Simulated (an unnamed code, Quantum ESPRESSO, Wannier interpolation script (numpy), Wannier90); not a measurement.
# CrO2: Hall conductivities by two programs, part 2 of 2

The same cell of CrO2 goes through two programs. Which numbers are robust?

unnamed code, and Quantum ESPRESSO with Wannier90; PBE, plane waves, spinors with spin–orbit coupling; Wannier interpolation.

So far. Step 4 (Interpolation on dense meshes): On the meshes from coarse to fine the spin Hall component x:yz at 300 K reads -31, -53 and -45 (hbar/e) S/cm. The last step changes it by about 18 %, so the sum is not converged. Step 5 (Self-consistent run, Quantum ESPRESSO): The run ends ferromagnetic, in the typed pattern.

### Step 8. Wannier90

Level of this step: PBE plane-wave DFT on spinors with spin-orbit coupling, PseudoDojo norm-conserving fully relativistic potentials; Wannier functions (Wannier90).

Wannier90 first disentangles the subspace, then fixes the gauge.

Contents of w.win:

```
num_wann = 56
num_bands = 86
exclude_bands = 1-16
dis_win_max = 36.06
dis_froz_max = 12.86
dis_num_iter = 200
dis_conv_tol = 1e-7
dis_mix_ratio = 0.8
num_iter = 200
conv_tol = 1e-6
conv_window = 4
num_print_cycles = 50
guiding_centres = true
spinors = true
spn_formatted = true
write_u_matrices = true
begin projections
f=0.000000,0.000000,0.000000:s;d
f=0.500000,0.500000,0.500000:s;d
f=0.301000,0.301000,0.000000:s;p
f=0.199000,0.801000,0.500000:s;p
f=0.699000,0.699000,0.000000:s;p
f=0.801000,0.199000,0.500000:s;p
end projections
begin unit_cell_cart
ang
 4.42100000 0.00000000 0.00000000
 0.00000000 4.42100000 0.00000000
 0.00000000 0.00000000 2.91700000
end unit_cell_cart
begin atoms_frac
Cr 0.00000000 0.00000000 0.00000000
Cr 0.50000000 0.50000000 0.50000000
O 0.30100000 0.30100000 0.00000000
O 0.19900000 0.80100000 0.50000000
O 0.69900000 0.69900000 0.00000000
O 0.80100000 0.19900000 0.50000000
end atoms_frac
mp_grid = 3 3 4
begin kpoints
 0.0000000000 0.0000000000 0.0000000000
 0.0000000000 0.0000000000 0.2500000000
 0.0000000000 0.0000000000 0.5000000000
 ... (the rest of the uniform mesh)
end kpoints
```

Started as:

```
OMP_NUM_THREADS=1 mpirun -n 8 wannier90.x w > wannier90.out
```

The log of the run:

```text
[excerpt: banners, tables of k-points and intermediate centres left out]
                                    SYSTEM
                                    ------
                              Lattice Vectors (Ang)
                    a_1     4.421000   0.000000   0.000000
                    a_2     0.000000   4.421000   0.000000
                    a_3     0.000000   0.000000   2.917000
                   Unit Cell Volume:      57.01347  (Ang^3)
                        Reciprocal-Space Vectors (Ang^-1)
                    b_1     1.421214   0.000000   0.000000
[...]
 All done: wannier90 exiting
```

Numbers from this step:

- gauge-invariant spread: 28.64 Å²
- diagonal spread: 0.001157 Å²
- off-diagonal spread: 3.862 Å²
- total spread: 32.51 Å²

Interpolated by postw90 (geninterp) along a path through the zone, the model misses the run's bands near the Fermi energy by 2.4 meV r.m.s. (23 meV at most).

### Step 9. Berry-phase sums

The same sums are made on Wannier90's model.

A script takes Wannier90's subspace and gauge as they are, with no iterations of its own, and reads the exact spin matrices. Pairs of states closer than 0.02 eV are damped in the spin and orbital sums (the key broadening serves the optics alone). Meshes are rounded to multiples of the Wannier mesh, and the results are averaged over the point group, which imposes its zeros and equalities. Vectors are given as (σ_yz, σ_zx, σ_xy). The axis is that of the majority spin, which the programs print as a positive magnetization (up less down electrons); the magnetic moment of electrons points against their spin, so papers that count along it give the other sign.

Contents of berry.in:

```
seed = w
model = wannier90
reduce_mesh = true
fermi_energy = 10.85597
temperature = 300
threads = 8
electrons = 36
moments = 1.752 0.000 0.000  1.752 -0.000 -0.000  -0.081 -0.000 0.000  -0.081 0.000 0.000  -0.081 -0.000 0.000  -0.081 0.000 0.000
meshes = 24 24 32  48 48 64  75 75 100
outer_window = -9.13 36.06
frozen_window = -9.13 12.86
broadening = 0.1
plane = -0.5 -0.0 -0.5  1 0 0  0 0 1
plane_points = 61
node_window = 0.2
node_mesh = 10
```

Started as:

```
python berry.py berry.in
```

The log of the run:

```text
Wannier interpolation of Berry-phase quantities

 bands 86, functions 56, k-points 36 (3 3 4), neighbours 6
 states in the outer window: 80 to 85; frozen: 40 to 44
 subspace: Omega_I = 28.6419 A^2 [...]; least singular value of the projections 2.45e-01; [...]; share on the trial orbitals 0.9933
 total spread 32.5051 A^2
   n      centre (A)                     spread (A^2)
   1    0.0000    0.0000    0.0000     1.7614
   2    0.0000    0.0000    0.0000     1.7614
   3    0.0000    0.0000    0.0000     0.5296
   4    0.0000    0.0000    0.0000     0.5296
   5    0.0000    0.0000    0.0000     0.5030
   6    0.0000    0.0000    0.0000     0.5030
[...]
sums are averaged over 8 operations of the point group (4 with time reversal)
 Fermi level of the model for 36 electrons at 300 K: 10.8383 eV (-18 meV from the typed one)
 model ready after 19 s

 anomalous Hall conductivity at the Fermi level (S/cm)
   mesh            T = 0: yz          zx          xy    |  T: yz          zx          xy       seconds   points summed
   24   24   32         71.5         0.0         0.0  |        68.7         0.0         0.0      20.9     18432
   48   48   64         88.5         0.0         0.0  |       471.4         0.0         0.0      29.2     26244
   75   75  100        111.9         0.0         0.0  |       206.4         0.0         0.0      86.8     79092
 mesh 24 24 32: spin Hall z:xy x:yz y:zx      -5.8     -32.0      -1.5; orbital    -522.2    -418.6    -391.7; Nernst   0.038   0.000   0.000
 mesh 48 48 64: spin Hall z:xy x:yz y:zx      -5.8     -55.4      -1.5; orbital    -517.0    -419.3    -405.3; Nernst   2.820   0.000   0.000
 mesh 75 75 100: spin Hall z:xy x:yz y:zx      -5.9     -45.6      -1.5; orbital    -518.2    -418.1    -400.8; Nernst   0.192   0.000   0.000
 largest part removed by the averaging on the shifted mesh 24 24 32 (noise of model and mesh): ahc 0, shc 0, ohc 4

 at the Fermi level, T = 300 K: states below 36.000, density of states 1.170 /eV a cell
 anomalous Nernst conductivity yz zx xy (A/(m K)):     0.192     0.000     0.000
 plasma energies xx yy zz (eV):    2.113    2.115    1.953
 spin moment of the model (muB):    3.999    0.000    0.000
 orbital moment about the atoms (muB):  -0.0596   0.0000   0.0000
 spin Hall conductivity ((hbar/e) S/cm); rows current, columns field
   x         0.0        0.0        0.0
             0.0        0.0      -45.6
             0.0       45.4        0.0
   y         0.0        0.0       -0.2
             0.0        0.0        0.0
            -1.5        0.0        0.0
   z         0.0       -5.9        0.0
             4.9        0.0        0.0
             0.0        0.0        0.0
 orbital (atom-centred) Hall conductivity ((hbar/e) S/cm); rows current, columns field
   x         0.0        0.0        0.0
             0.0        0.0     -418.1
             0.0      401.5        0.0
   y         0.0        0.0      414.9
             0.0        0.0        0.0
          -400.8        0.0        0.0
   z         0.0     -518.2        0.0
           520.3        0.0        0.0
             0.0        0.0        0.0
[...]
curvature map on 61 x 61 points: largest |Omega| x y z (A^2)       21.7        0.0       26.1

 touching points of neighbouring bands within 0.2 eV: 5 found (6 s; the search isn't exhaustive)
    k (fractional)              lower band  E-EF (eV)  Chern number
   0.0000   0.5000   0.1638       35      -0.088 line or unresolved
   0.5000   0.0000   0.2267       35      -0.106 line or unresolved
  -0.4747  -0.5000  -0.5000       37       0.054 line or unresolved
   0.4816  -0.5000   0.5000       35      -0.193 line or unresolved
   0.0000   0.0490   0.5000       35       0.031 line or unresolved

 done after 175 s
```

Run time: 2.9 min. Hardware: 8 threads; peak memory 0.59 GiB; 21 min of CPU time.

The model follows the run's bands within 1.5 eV of the Fermi energy to 2.4 meV r.m.s. and 23 meV at worst, inside the 50 and 400 meV that were set as limits.

On the meshes from coarse to fine the Hall conductivity along the spin axis at 300 K reads 69, 471 and 206 S/cm. The last step changes it by about 128 %, so the sum is not converged.

On the meshes from coarse to fine the spin Hall component x:yz at 300 K reads -32, -55 and -46 (hbar/e) S/cm. The last step changes it by about 21 %, so the sum is not converged.

### Step 10. Side by side

Potentials: norm-conserving in the unnamed code, norm-conserving in Quantum ESPRESSO (the same PseudoDojo files). Cutoffs 900 and 966 eV, self-consistent meshes 4×4×6 and 4×4×6, smearing 0.05 and 0.05 eV.

| quantity | unnamed code | Quantum ESPRESSO |
| --- | --- | --- |
| Hall conductivity along the spin axis (S/cm) | 224 | 206 |
| spin Hall conductivity ((hbar/e) S/cm) | -45 | -46 |
| miss along the path near the Fermi energy, r.m.s. (eV) | 0.003469 | 0.0024 |

The runs together. Anomalous Hall conductivity against shift of the Fermi energy, zero at the neutral filling:

```
shift of the Fermi energy (eV)  unnamed (S/cm)  Quantum ESPRESSO (S/cm)
                         -1.50            102                      120
                         -1.35            228                      241
                         -1.20            101                      141
                         -1.05           40.2                     46.7
                         -0.95            186                      173
                         -0.80            266                      273
                         -0.65            8.2                      5.5
                         -0.50           16.3                      3.6
                         -0.35           44.8                     42.4
                         -0.20           53.8                     57.1
                         -0.05            234                      182
                          0.00            224                      206
                          0.05            156                      162
                          0.20            123                      111
                          0.35           93.6                     85.4
                          0.50             43                     51.9
                          0.65           72.5                     74.9
                          0.80           69.7                     67.8
                          0.95          -22.5                    -23.7
                          1.05          -17.8                    -16.2
                          1.20          -16.7                      -19
                          1.35          -95.2                    -98.4
                          1.50           -167                     -171
```

### Step 11. Outcome

```json
{"Hall conductivity along the spin axis, the unnamed code": "224 S/cm", "Hall conductivity along the spin axis, Quantum ESPRESSO": "206 S/cm", "spin Hall conductivity, the unnamed code": "-45 (hbar/e) S/cm", "spin Hall conductivity, Quantum ESPRESSO": "-46 (hbar/e) S/cm"}
```

**Reading.** The Hall conductivities, 224 and 206, differ by 8.0 % of the larger, which lies inside the last mesh step of the sums (265), so no difference between the programs is shown. At the Fermi energy the spin Hall values are small in both programs, -45 and -46. In doubt for the unnamed code: the Hall value (not converged in the mesh) and the spin Hall value (not converged in the mesh). A shift of the Fermi energy by ±0.1 eV moves the largest component of the unnamed-code model between 115 and 234 S/cm, so doping, disorder or another functional can change it much. In doubt for Quantum ESPRESSO: the Hall value (not converged in the mesh) and the spin Hall value (not converged in the mesh). Over the scan the two curves (yz) lie furthest apart at a shift of -1.15 eV (-14.4 against 59.4), which is 27 % of the larger curve's peak. Both models are summed by one script on like meshes, so this tests the states and the Wannier functions, not the sum. The spin operators differ too: projected for the unnamed code, exact for Quantum ESPRESSO. postw90, at 0 K, on coarse meshes and at the typed Fermi energy, gives a Hall vector of (61, -2, 0) S/cm on 18×18×24; sums at 0 K on such meshes scatter widely, and this one lies far from the dense value. The self-consistent runs give net moments of 4.00 and 4.00 μB a cell. In the results only the spin Hall component with the spin along the moments is given; where spin–orbit splittings are small, it also hangs on the damping of close pairs (0.02 eV here). Only the intrinsic part is computed; wherever there are carriers, scattering adds side-jump and skew parts of either sign. The typed magnetic state was kept; it was not shown to be the lowest, and a real sample may order otherwise. Without a Hubbard U, semilocal functionals describe the d shells of such compounds poorly.

[Logs and program files are shortened in this print: banners, set-up blocks, solver, clock and traceback lines can be left out without a mark of their own.]

[Logs are printed without paths, hosts, clocks, repeated set-up lines and the standing remarks that a program may print on its own settings, such as how far it seeks lower states.]

[Hosts, paths, dates, database ids (printed as entryN), source tags and the programs' standing remarks are cut or masked in the printed files.]

[Where a cell is said to come from a database of computed structures, the database is the Materials Project.]

[Lattice constants of own cells that a recipe calls measured were typed without a cited source.]

[This study's Quantum ESPRESSO runs used version 7.5.]
